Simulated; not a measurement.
**Al_H (−1) in a 64-atom cell of AlH3 (R-3c)**

How does the lattice of AlH3 (R-3c) respond to Al_H at charge −1, and which states lie at the filling edge? The model is a cell of 64 host atoms with 1 H taken out and 1 Al put in.

Method: plane-wave PAW DFT, r2SCAN; relaxation and single points of a defect supercell at fixed charge in a uniform background.

**1. The structure**

The cell holds 64 atoms: 17 Al and 47 H. Its edges and angles: a = 9.364 Å, b = 9.364 Å, c = 9.364 Å, α = 56.5°, β = 56.5°, γ = 56.5°. It derives from AlH3 (space group R-3c). Nearest the centre at fractional (0.375, 0.561, 0.689): Al28 at 0.00 Å, Al25 at 1.71 Å, Al58 at 1.71 Å, H31 at 2.41 Å, H23 at 2.41 Å, H29 at 2.41 Å, H13 at 2.41 Å, H32 at 2.42 Å. The cell carries charge −1.

Structure file:

```xyz
64
Lattice="4.4328 2.5593 7.8409 -4.4328 2.5593 7.8409 0.0000 -5.1186 7.8409" Properties=species:S:1:pos:R:3 pbc="T T T"
Al    0.0000    0.0000    5.8806
Al    0.0000    0.0000    0.0000
H    -0.8260    1.1286    4.9005
H     1.3904    0.1510    4.9005
H     0.5644    1.2796    6.8608
H    -1.3904   -0.1510    6.8608
H     0.8260   -1.1286    6.8608
H    -0.5644   -1.2796    4.9005
Al    0.0000   -2.5593    9.8011
Al    0.0000   -2.5593    3.9204
H    -0.8260   -1.4307    8.8210
H     1.3904   -2.4083    8.8210
H     0.5644   -1.2796   10.7812
H    -1.3904   -2.7103   10.7812
H     0.8260   -3.6879   10.7812
H    -0.5644   -3.8389    8.8210
Al   -2.2164    1.2796    9.8011
Al   -2.2164    1.2796    3.9204
H    -3.0424    2.4083    8.8210
H    -0.8260    1.4307    8.8210
H    -1.6520    2.5593   10.7812
H    -3.6068    1.1286   10.7812
H    -1.3904    0.1510   10.7812
H    -2.7808    0.0000    8.8210
Al   -2.2164   -1.2796   13.7215
Al   -2.2164   -1.2796    7.8409
H    -3.0424   -0.1510   12.7414
Al   -0.8260   -1.1286   12.7414
H    -1.6520    0.0000   14.7016
H    -3.6068   -1.4307   14.7016
H    -1.3904   -2.4083   14.7016
H    -2.7808   -2.5593   12.7414
Al    2.2164    1.2796    9.8011
Al    2.2164    1.2796    3.9204
H     1.3904    2.4083    8.8210
H     3.6068    1.4307    8.8210
H     2.7808    2.5593   10.7812
H     0.8260    1.1286   10.7812
H     3.0424    0.1510   10.7812
H     1.6520    0.0000    8.8210
Al    2.2164   -1.2796   13.7215
Al    2.2164   -1.2796    7.8409
H     1.3904   -0.1510   12.7414
H     3.6068   -1.1286   12.7414
H     2.7808    0.0000   14.7016
H     0.8260   -1.4307   14.7016
H     3.0424   -2.4083   14.7016
H     1.6520   -2.5593   12.7414
Al    0.0000    2.5593   13.7215
Al    0.0000    2.5593    7.8409
H    -0.8260    3.6879   12.7414
H     1.3904    2.7103   12.7414
H     0.5644    3.8389   14.7016
H    -1.3904    2.4083   14.7016
H     0.8260    1.4307   14.7016
H    -0.5644    1.2796   12.7414
Al    0.0000    0.0000   17.6419
Al    0.0000    0.0000   11.7613
H    -0.8260    1.1286   16.6618
H     1.3904    0.1510   16.6618
H     0.5644    1.2796   18.6220
H    -1.3904   -0.1510   18.6220
H     0.8260   -1.1286   18.6220
H    -0.5644   -1.2796   16.6618
```

Screening for the image-charge correction: ε∞ = (4.62, 4.62, 4.82), ε0 = (11.29, 11.29, 13.67), computed on the host (DFPT, PBEsol, on the r2SCAN cell), and a cell off the functional's own equilibrium shifts the ionic part.

The cell's shortest repeat is 8.9 Å.

The run is spin-polarised, with the moment locked to 1 μB.

**2. Relaxation, r2SCAN**

Random displacements of about 0.05 Å break the site symmetry at the start, so that the relaxation can reach a distorted minimum if there is one. Forces are taken at the zone centre alone. The cell holds 1 electron more than the neutral one, with a uniform background that keeps it neutral on the whole. The electron count is odd, so at least one spin is unpaired; this run locks the moment at 1 μB.

qm1_M1.relax/input.yaml

```yaml
crystal:
  lattice:
    - [2.21641367, 1.27964705, 3.92043063]
    - [-2.21641367, 1.27964705, 3.92043063]
    - [0.0, -2.55929405, 3.92043065]
  atoms:
    - { symbol: Al, position: [0.5, 0.5, 0.5] }
    - { symbol: Al, position: [0.0, 0.0, 0.0] }
    - { symbol: H, position: [0.37732822, 0.75, 0.12267178] }
    - { symbol: H, position: [0.75, 0.12267178, 0.37732822] }
    - { symbol: H, position: [0.87732822, 0.62267178, 0.25] }
    - { symbol: H, position: [0.25, 0.87732822, 0.62267178] }
    - { symbol: H, position: [0.62267178, 0.25, 0.87732822] }
    - { symbol: H, position: [0.12267178, 0.37732822, 0.75] }
  supercell: [2, 2, 2]
  defects: [{ substitution: { at: 27, symbol: Al } }]
total_charge: -1
basis:
  ecutwfc: 500
  xc_grid: 2
hamiltonian:
  xc: r2scan
kpoints:
  mp_grid: { grid: [1, 1, 1] }
magnetization:
  spin_polarized: true
  initial_magnetization: 1
  spin_locking: { lock_magnetization: hard }
scf:
  occupations: { method: fixed }
  max_iter: 100
output:
  forces: true
  charged_corrections:
    epsilon: [4.62, 4.62, 4.82]
    static_epsilon: [11.29, 11.29, 13.67]
relax:
  f_tol: 0.02
  max_steps: 80
  random_displacement: { amplitude: 0.05, seed: 7287 }
checkpoint:
  write: "../qm1_M1.relax.run"
  compress: false
  write_wavefunctions: true
  write_every: 100000
```

On the command line:

```sh
$ dft run input.yaml --threads 2 --pin off --max-ram 3768MiB --backend cpu --events-out ev --progress --plain --runs-dir out
```

Numbers of over 12 decimals in the logs are rounded to 6 here.

Output:

```text
[... repeated set-up lines and file paths are left out, and long positions are rounded to six places ...]
Warning: This run holds its total moment fixed (magnetization.spin_locking.lock_magnetization: hard) and mixes its density by anderson or broyden (scf.mixing.algorithm, typed or taken by auto). [...]
Engine: dft, x86_64-unknown-linux-gnu
Pseudopotentials: kind: paw
Pseudopotential: Al, paw, valence charge 3, recommended cutoff 500 eV (meta_gga), Al.paw
Pseudopotential: H, paw, valence charge 1, recommended cutoff 500 eV (meta_gga), H.paw
Functional definition: r2SCAN
  parameter k0 = 0.174
  parameter k1 = 0.065
  parameter a1 = 4.9479
  exchange = r2scan_x(k0 = k0, k1 = k1, a1 = a1)
  correlation = r2scan_c
Crystal: 64 atoms, lattice volume = 533.723 Å³
Basis set: ecut = 500 eV, 13541 PW (Γ), exchange–correlation on 144×144×144 points (8 copies of the dense FFT grid, shifted against one another)
Bands: 114, of which v1, the nominal top of the filled ones, is band 50 counted from 1 (49 counted from 0)
Symmetry: 1 space group operations
k-points: 1
Non-local potential: Al, projectors of the file, l = 0: 2, l = 1: 2, l = 2: 1
Non-local potential: H, projectors of the file, l = 0: 2, l = 1: 1
PAW form: soft (Blöchl's): semilocal exchange-correlation on the pseudo side does not see the compensation charge
PAW frozen core: Al, regenerated for the run's functional (the file was generated under x = pbe(κ = 0.804, μ = 0.219515), c = pbe(β = 0.066725))
PAW one-centre angular grid: Al, 302 points (default); XC on 160 Gauss nodes
PAW one-centre angular grid: H, 302 points (default); XC on 160 Gauss nodes
Initial density: superposition of atomic densities (chi_scale 0.1, normalization cell, long waves kept (reshape's long-wave potential 0.06 eV rms))
Starting moments: Σ|m| = 1 μB on 64 of 64 sites
Initial wavefunctions: pseudopotential atomic-orbital guess
Functional: x = r2scan, c = r2scan; τ floored in thin density (d = 2e-4 eV/Å³)
SCF iter   1: F=—  HF=-9923.288369 eV  |F-HF|=—  |Δ(HF+E_count)|=         —  Δρ=4.49e-2 (↑4.43e-2 ↓4.49e-2)  dr2=3.39e1  dr2_τ=1.08e-1  dr2_m=3.71e-2  M=1.000 μB ∫|m|=1.018 μB  β_m=1.20  ethr=3.10e-3  ⟨swp⟩=4.0  Hψ=782  notcnv=0  defer=120
preconditioner: auto → Resta (q_TF=auto, 2.060 Å⁻¹)  ε∞=2.6  [insulator: Δε(μ)=0.209 eV  Ē_g=12.680 eV  n_scr=70 (ndim 8)  ℏωp=16.0 eV  f_vac=0.000  ε∞_Penn≈2.6]
spin=Collinear: Resta preconditioning applied to the charge; magnetization (m = ρ↑ − ρ↓) channel mixes plain (no charge-response kernel on spin).
SCF iter   2: F=—  HF=-9921.067753 eV  |F-HF|=—  |Δ(HF+E_count)|=    2.22e0  Δρ=3.18e-2 (↑3.15e-2 ↓3.18e-2)  dr2=1.69e1  dr2_τ=8.36e-2  dr2_m=1.52e-3  M=1.000 μB ∫|m|=1.174 μB  β_m=1.20  ethr=3.10e-3  ⟨swp⟩=3.0  Hψ=348  notcnv=0  defer=124  κ⁻¹=1.0e0(r=1)
SCF iter   3: F=—  HF=-9919.226492 eV  |F-HF|=—  |Δ(HF+E_count)|=    1.84e0  Δρ=4.82e-3 (↑4.78e-3 ↓4.82e-3)  dr2=8.00e-1  dr2_τ=2.36e-3  dr2_m=5.65e-3  M=1.000 μB ∫|m|=1.323 μB  β_m=1.20  ethr=3.10e-3  ⟨swp⟩=2.5  Hψ=225  notcnv=0  defer=121  κ⁻¹=6.2e-3(r=2)
SCF iter   4: F=—  HF=-9919.255606 eV  |F-HF|=—  |Δ(HF+E_count)|=   2.91e-2  Δρ=2.51e-3 (↑2.51e-3 ↓2.41e-3)  dr2=1.14e-1  dr2_τ=1.12e-3  dr2_m=1.65e-3  M=1.000 μB ∫|m|=1.192 μB  β_m=1.20  ethr=8.08e-4  ⟨swp⟩=3.0  Hψ=348  notcnv=0  defer=124  κ⁻¹=3.5e-3(r=3)
SCF iter   5: F=—  HF=-9919.283579 eV  |F-HF|=—  |Δ(HF+E_count)|=   2.80e-2  Δρ=1.76e-3 (↑1.75e-3 ↓1.76e-3)  dr2=3.17e-2  dr2_τ=8.75e-4  dr2_m=2.85e-5  M=1.000 μB ∫|m|=1.222 μB  β_m=1.20  ethr=1.15e-4  ⟨swp⟩=2.0  Hψ=212  notcnv=0  defer=125  κ⁻¹=3.5e-4(r=4)
SCF iter   6: F=—  HF=-9919.305909 eV  |F-HF|=—  |Δ(HF+E_count)|=   2.23e-2  Δρ=3.61e-4 (↑3.46e-4 ↓3.61e-4)  dr2=1.95e-3  dr2_τ=2.80e-5  dr2_m=9.06e-5  M=1.000 μB ∫|m|=1.228 μB  β_m=1.20  ethr=3.20e-5  ⟨swp⟩=2.0  Hψ=211  notcnv=0  defer=125  κ⁻¹=4.4e-5(r=5)
SCF iter   7: F=—  HF=-9919.307842 eV  |F-HF|=—  |Δ(HF+E_count)|=   1.93e-3  Δρ=1.39e-4 (↑1.39e-4 ↓1.36e-4)  dr2=4.40e-4  dr2_τ=2.76e-6  dr2_m=4.76e-6  M=1.000 μB ∫|m|=1.221 μB  β_m=1.20  ethr=1.97e-6  ⟨swp⟩=2.0  Hψ=330  notcnv=0  defer=125  κ⁻¹=1.7e-5(r=6)
SCF iter   8: F=—  HF=-9919.307978 eV  |F-HF|=—  |Δ(HF+E_count)|=   1.36e-4  Δρ=6.23e-5 (↑6.23e-5 ↓6.15e-5)  dr2=7.86e-5  dr2_τ=4.90e-7  dr2_m=1.94e-6  M=1.000 μB ∫|m|=1.220 μB  β_m=1.20  ethr=4.45e-7  ⟨swp⟩=2.0  Hψ=211  notcnv=0  defer=125  κ⁻¹=2.5e-6(r=7)
SCF iter   9: F=—  HF=-9919.308021 eV  |F-HF|=—  |Δ(HF+E_count)|=   4.33e-5  Δρ=3.38e-5 (↑3.38e-5 ↓3.26e-5)  dr2=1.95e-5  dr2_τ=1.72e-7  dr2_m=1.39e-7  M=1.000 μB ∫|m|=1.220 μB  β_m=1.20  ethr=7.94e-8  ⟨swp⟩=2.0  Hψ=209  notcnv=0  defer=125  κ⁻¹=3.8e-7(r=8)
SCF iter  10: F=—  HF=-9919.308029 eV  |F-HF|=—  |Δ(HF+E_count)|=   7.98e-6  Δρ=1.53e-5 (↑1.32e-5 ↓1.53e-5)  dr2=3.02e-6  dr2_τ=3.41e-8  dr2_m=1.29e-7  M=1.000 μB ∫|m|=1.220 μB  β_m=1.20  ethr=1.01e-8  ⟨swp⟩=4.0  Hψ=439  notcnv=0  κ⁻¹=1.6e-7(r=8)
SCF iter  11: F=—  HF=-9919.308032 eV  |F-HF|=—  |Δ(HF+E_count)|=   2.36e-6  Δρ=6.56e-6 (↑6.56e-6 ↓5.97e-6)  dr2=6.60e-7  dr2_τ=5.79e-9  dr2_m=3.16e-8  M=1.000 μB ∫|m|=1.220 μB  β_m=1.20  ethr=3.05e-9  ⟨swp⟩=4.0  Hψ=439  notcnv=0  κ⁻¹=4.7e-7(r=8)
SCF iter  12: F=-9919.308032 eV  HF=-9919.308032 eV  |F-HF|=2.16e-8  |Δ(HF+E_count)|=   3.44e-7  Δρ=4.37e-6 (↑4.37e-6 ↓3.81e-6)  dr2=3.00e-7  dr2_τ=2.68e-9  dr2_m=7.05e-9  M=1.000 μB ∫|m|=1.220 μB  ethr=6.66e-10  ⟨swp⟩=3.0  Hψ=434  notcnv=0
SCF 1 converged in 12 iterations: F = -9919.308032 eV  dr2 = 3.00e-7
  greatest PAW one-centre occupation: 0.733 electrons in one spin orbital (limit 2), on the Al atom at site 27 (counted from 0), in its partial waves of l = 0
relax step   1: F+E_penalty+E_count = -9919.30803211 eV  Δ(F+E_penalty+E_count) = +0.000e0 eV  max|allowed force component| = 1.602e1 eV/Å  Δτ_max = 0.0000 Å  (12 SCF iters, dr2 threshold 1.00e-5 eV, accepted)
[... the SCF cycles and remarks between the steps are left out from here to the last step ...]
relax step   2: F+E_penalty+E_count = -9926.34382506 eV  Δ(F+E_penalty+E_count) = -7.036e0 eV  max|allowed force component| = 6.463e0 eV/Å  Δτ_max = 0.1978 Å  (10 SCF iters, dr2 threshold 1.00e-4 eV, accepted)
relax step   3: F+E_penalty+E_count = -9929.10427553 eV  Δ(F+E_penalty+E_count) = -2.760e0 eV  max|allowed force component| = 3.444e0 eV/Å  Δτ_max = 0.1948 Å  (8 SCF iters, dr2 threshold 1.00e-4 eV, accepted)
relax step   4: F+E_penalty+E_count = -9930.21153820 eV  Δ(F+E_penalty+E_count) = -1.107e0 eV  max|allowed force component| = 2.307e0 eV/Å  Δτ_max = 0.1948 Å  (7 SCF iters, dr2 threshold 1.00e-4 eV, accepted)
[...]
relax step  11: F+E_penalty+E_count = -9932.23307584 eV  Δ(F+E_penalty+E_count) = -6.918e-3 eV  max|allowed force component| = 1.156e-1 eV/Å  Δτ_max = 0.0834 Å  (8 SCF iters, dr2 threshold 1.32e-5 eV, accepted)
relax step  12: F+E_penalty+E_count = -9932.24283694 eV  Δ(F+E_penalty+E_count) = -9.761e-3 eV  max|allowed force component| = 7.298e-2 eV/Å  Δτ_max = 0.0379 Å  (8 SCF iters, dr2 threshold 4.80e-6 eV, accepted)
relax step  13: F+E_penalty+E_count = -9932.24470885 eV  Δ(F+E_penalty+E_count) = -1.872e-3 eV  max|allowed force component| = 1.443e-2 eV/Å  Δτ_max = 0.0204 Å  (7 SCF iters, dr2 threshold 1.93e-6 eV, accepted)
iter 1 solved again at ethr=2.98e-11 eV; its pass at ethr=3.10e-3 eV (dr2=2.95e-8 eV) is discarded
SCF iter   1: F=—  HF=-9932.244709 eV  |F-HF|=—  |Δ(HF+E_count)|=         —  Δρ=1.44e-6 (↑1.38e-6 ↓1.44e-6)  dr2=2.96e-8  dr2_τ=2.20e-10  dr2_m=1.86e-9  M=1.000 μB ∫|m|=1.251 μB  β_m=1.20  ethr=2.98e-11  ⟨swp⟩=1.0  Hψ=558  notcnv=0  defer=118
SCF iter   2: F=—  HF=-9932.244709 eV  |F-HF|=—  |Δ(HF+E_count)|=   2.90e-8  Δρ=9.83e-7 (↑9.52e-7 ↓9.83e-7)  dr2=1.63e-8  dr2_τ=9.73e-11  dr2_m=1.53e-10  M=1.000 μB ∫|m|=1.251 μB  β_m=1.20  ethr=2.98e-11  ⟨swp⟩=1.5  Hψ=446  notcnv=0  κ⁻¹=1.0e0(r=1)
SCF iter   3: F=—  HF=-9932.244709 eV  |F-HF|=—  |Δ(HF+E_count)|=   1.50e-8  Δρ=4.26e-7 (↑4.26e-7 ↓4.13e-7)  dr2=2.82e-9  dr2_τ=2.08e-11  dr2_m=1.29e-10  M=1.000 μB ∫|m|=1.251 μB  β_m=1.20  ethr=1.64e-11  ⟨swp⟩=3.0  Hψ=434  notcnv=0  κ⁻¹=1.1e-1(r=2)
SCF iter   4: F=-9932.244709 eV  HF=-9932.244709 eV  |F-HF|=3.80e-10  |Δ(HF+E_count)|=   3.45e-9  Δρ=1.73e-7 (↑1.59e-7 ↓1.73e-7)  dr2=5.66e-10  dr2_τ=2.56e-12  dr2_m=3.26e-11  M=1.000 μB ∫|m|=1.251 μB  ethr=2.85e-12  ⟨swp⟩=2.0  Hψ=335  notcnv=0
SCF 14 converged in 4 iterations: F = -9932.244709 eV  dr2 = 5.66e-10
relax step  14: F+E_penalty+E_count = -9932.24470886 eV  Δ(F+E_penalty+E_count) = -1.323e-8 eV  max|allowed force component| = 1.444e-2 eV/Å  Δτ_max = 0.0000 Å  (4 SCF iters, accepted)
NSCF: frozen V_eff on 1 k-points
the band table was solved once a step of the walk had ended and its energy, with any forces and stress, was formed, with the checks that follow a solve (1575 applications of the Hamiltonian). They found nothing against the state; [...]
iter 1 solved again at ethr=1.00e-12 eV; its pass at ethr=3.10e-3 eV (dr2=5.64e-10 eV) is discarded
SCF iter   1: F=—  HF=-9932.244709 eV  |F-HF|=—  |Δ(HF+E_count)|=         —  Δρ=1.73e-7 (↑1.59e-7 ↓1.73e-7)  dr2=5.65e-10  dr2_τ=2.56e-12  dr2_m=3.31e-11  M=1.000 μB ∫|m|=1.251 μB  β_m=1.20  ethr=1.00e-12  ⟨swp⟩=2.0  Hψ=738  notcnv=0
SCF iter   2: F=-9932.244709 eV  HF=-9932.244709 eV  |F-HF|=2.26e-10  |Δ(HF+E_count)|=  3.37e-10  Δρ=1.13e-7 (↑1.12e-7 ↓1.13e-7)  dr2=3.03e-10  dr2_τ=1.02e-12  dr2_m=2.81e-12  M=1.000 μB ∫|m|=1.251 μB  ethr=1.00e-12  ⟨swp⟩=2.0  Hψ=335  notcnv=0
SCF 15 converged in 2 iterations: F = -9932.244709 eV  dr2 = 3.03e-10
NSCF: frozen V_eff on 1 k-points
the band table was solved once a step of the walk had ended and its energy, with any forces and stress, was formed, with the checks that follow a solve (926 applications of the Hamiltonian). They found nothing against the state; [...]
SCF converged after 2 iterations
Stability not checked: this state was not tested for a lower state beside it, because the mixer in use, unlike msr1, does not test its closes by its own steps (another_mixer; see scf.mixing.algorithm and scf.lower_state_search)
Magnetization: 1.0000 μB (50.0000 up, 49.0000 down)
Absolute magnetization: 1.2570 μB (∫|ρ↑−ρ↓|, with the PAW one-centre terms)
Spin contamination: 0.0090 ħ² per cell (⟨S²⟩ above its minimum at these occupations)
Per-site moments (μB) at R_I (Å): [(0.00501608, 0.690992), (0.00199203, 0.704766), (0.011561, 0.737032), [... 61 left out ...]
Free energy (F): -9932.244709 eV
Harris-Foulkes:  -9932.244709 eV  (|F-HF|=2.26e-10)
Internal energy: -9932.244709 eV  (E = F + TS)
E sigma→0 (E₀):  -9932.244709 eV
Fermi energy:    4.389458 (↑ 4.389458, ↓ 4.078409) eV
--- Per-component energies (eV) ---
  E_band       = -191.701553
  E_kinetic    = 1101.665193
  E_local      = -714.029409  (includes V_loc(G=0)·N_el)
  E_nonlocal   = 237.324509
  E_hartree    = 194.269622
  E_xc         = -1079.444965
  E_vxc        = -1159.652304  (∫ρ·V_xc dr)
  E_paw        = -8070.603272  (= ΣΔE_a)
  E_vpaw       = -93.901546  (= ΣTr[D̂ρ^β])
  E_aug_tail   = -0.022505  (compensation charges beyond the density's cutoff)
  E_vtau       = 48.375267  (kinetic-family band-sum trace: ∫τ·v_τ [+ j·A + Jᵃ·Aᵃ] dr)
  E_ewald      = -1600.382044
  E_core_change = -1.021837  (= ΣΔE_core)
  E_smearing   = -0.000000  (= −TS)
  E_closure    = 0.000000  (closes the sum)
  E_deformation_potential = -10.661375  (in the stress; not in F)
  Σ components = -9932.244709   (vs F -9932.244709, Δ=0.00e0)
--- Forces (eV/Å), atoms counted from 1 ---
  atom   1  Al     0.00058637     0.00232642    -0.00571233
  atom   2  Al     0.00404577    -0.00368511     0.00366648
  [... 10 atoms left out ...]
  atom  13  H      0.00031099     0.00436973     0.00273086
  [... 9 atoms left out ...]
  atom  23  H      0.00068691    -0.00095053     0.00194771
  [... 1 atom left out ...]
  atom  25  Al     0.01223457     0.00372530    -0.00505325
  [... 1 atom left out ...]
  atom  27  H      0.00013729     0.00092877     0.00160222
  atom  28  Al    -0.00719804     0.00899646    -0.00716331
  atom  29  H      0.00480490     0.00003691     0.00244656
  [... 1 atom left out ...]
  atom  31  H     -0.00007912    -0.00092659     0.00496096
  atom  32  H     -0.00082196    -0.00389292    -0.00123789
  [... 10 atoms left out ...]
  atom  43  H      0.00205021     0.00039209    -0.00006071
  [... 14 atoms left out ...]
  atom  58  Al    -0.00730048    -0.01443858     0.00679050
  [... 6 atoms left out ...]
  max |Σ_I F_I| component: 3.67e-4 eV/Å
--- Charged-cell corrections in eV (Makov–Payne, q = -1.000 e, ε = [11.290, 11.290, 13.670]) ---
  F (periodic)     = -9932.244709  (uncorrected; the corrections below are reported, never added to it)
  E_corr1          = +0.213037  (monopole, q²α_M/2ε̄L, of the cell on which ε is isotropic)
  F Makov-Payne    = -9932.031671  (F + E_corr1; no measured alignment; for a localised charge, not one spread in a band: unchecked)
  no potential alignment in this run, which stands beside a crystal: run the host's input off dft write-host-input, and read the two finished runs by dft place-levels (neither reads a slab, a wire or a sheet, whose cell leaves a vacuum)
--- Band table (eV) ---
  k-point 0 ↑: bands = ["-8.1133", "-6.5326", "-5.8075", "-5.7231", [... 106 left out ...] "13.3654", "13.4413", "13.5647", "13.8589"]
  k-point 0 ↓: bands = ["-8.0293", "-6.4536", "-5.7291", "-5.6387", [... 106 left out ...] "13.4090", "13.5299", "13.5898", "13.8765"]
--- Relaxed structure (14 steps of the walk, 14 accepted, 0 SCFs on fresh bases) ---
  F+E_penalty+E_count = -9932.24470886 eV   max|allowed force component| = 1.444e-2 eV/Å
  atoms:
    - { symbol: Al, position: [0.239306, 0.246392, 0.261769] }
    - { symbol: Al, position: [0.003065, -0.002125, 0.001940] }
    [... 10 atoms left out ...]
    - { symbol: H, position: [0.440575, 0.307897, 0.622996] }
    [... 9 atoms left out ...]
    - { symbol: H, position: [0.295820, 0.632801, 0.447652] }
    [... 1 atom left out ...]
    - { symbol: Al, position: [0.251830, 0.763106, 0.719568] }
    [... 1 atom left out ...]
    - { symbol: H, position: [0.199860, 0.885782, 0.529578] }
    - { symbol: Al, position: [0.404490, 0.417901, 0.873046] }
    - { symbol: H, position: [0.447044, 0.811628, 0.617688] }
    [... 1 atom left out ...]
    - { symbol: H, position: [0.319359, 0.612993, 0.932138] }
    - { symbol: H, position: [0.063128, 0.691202, 0.865741] }
    [... 10 atoms left out ...]
    - { symbol: H, position: [0.688911, 0.368558, 0.567528] }
    [... 14 atoms left out ...]
    - { symbol: Al, position: [0.484858, 0.509627, 0.515291] }
    [... 6 atoms left out ...]
```

Elapsed: 6.1 min, on 2 threads of Intel Xeon Platinum 8259CL at 2.50GHz (Skylake/Cascade Lake), shared host; peak memory 1.1 GiB.

Relaxation path:

```tsv
step	energy less that of the first step (eV)	largest force component (eV/Å)
1	0.0000	16.0216
2	-7.0358	6.4625
3	-9.7962	3.4440
4	-10.9035	2.3070
5	-11.6105	1.4888
6	-12.0882	0.8003
7	-12.4284	0.4768
8	-12.6803	0.3202
9	-12.8289	0.3207
10	-12.9181	0.1921
11	-12.9250	0.1156
12	-12.9348	0.0730
13	-12.9367	0.0144
14	-12.9367	0.0144
```

The atoms that moved most (Å, from the sites as typed, ahead of the random displacement, the mean shift of all atoms taken out):

```tsv
atom	dx	dy	dz	length
Al28	0.764	-1.239	0.552	1.557
Al50	-0.034	-0.010	0.251	0.253
Al25	-0.052	0.190	-0.122	0.232
H27	0.000	0.215	-0.077	0.228
Al41	0.202	0.099	-0.005	0.225
H5	-0.082	0.137	-0.156	0.223
Al58	-0.112	-0.096	0.077	0.166
H22	-0.108	0.102	-0.051	0.157
```

The largest force component ends at 0.0144 eV/Å, within the tolerance of 0.02 eV/Å. The energy fell by 12.94 eV, counted from the randomly displaced start.

Neighbours of Al28 at the end:

```tsv
atom	distance (Å)
H46	1.803
H31	1.817
H48	1.853
H3	1.863
H5	1.909
Al25	2.569
Al50	2.647
H43	2.680
Al58	2.699
```

(Continued in part 2 of 2.)

[Logs are printed without paths, hosts, clocks, repeated set-up lines and the standing remarks that a program may print on its own settings, such as how far it seeks lower states.]

[Hosts, paths, dates, database ids (printed as entryN), source tags and the programs' standing remarks are cut or masked in the printed files.]

[A defect's name tells the site on which it was built; relaxed atoms can leave that site.]

[For some hosts the program warned that the k-mesh of the response run may be too coarse for force constants and the static dielectric constant; such warnings are not shown here.]
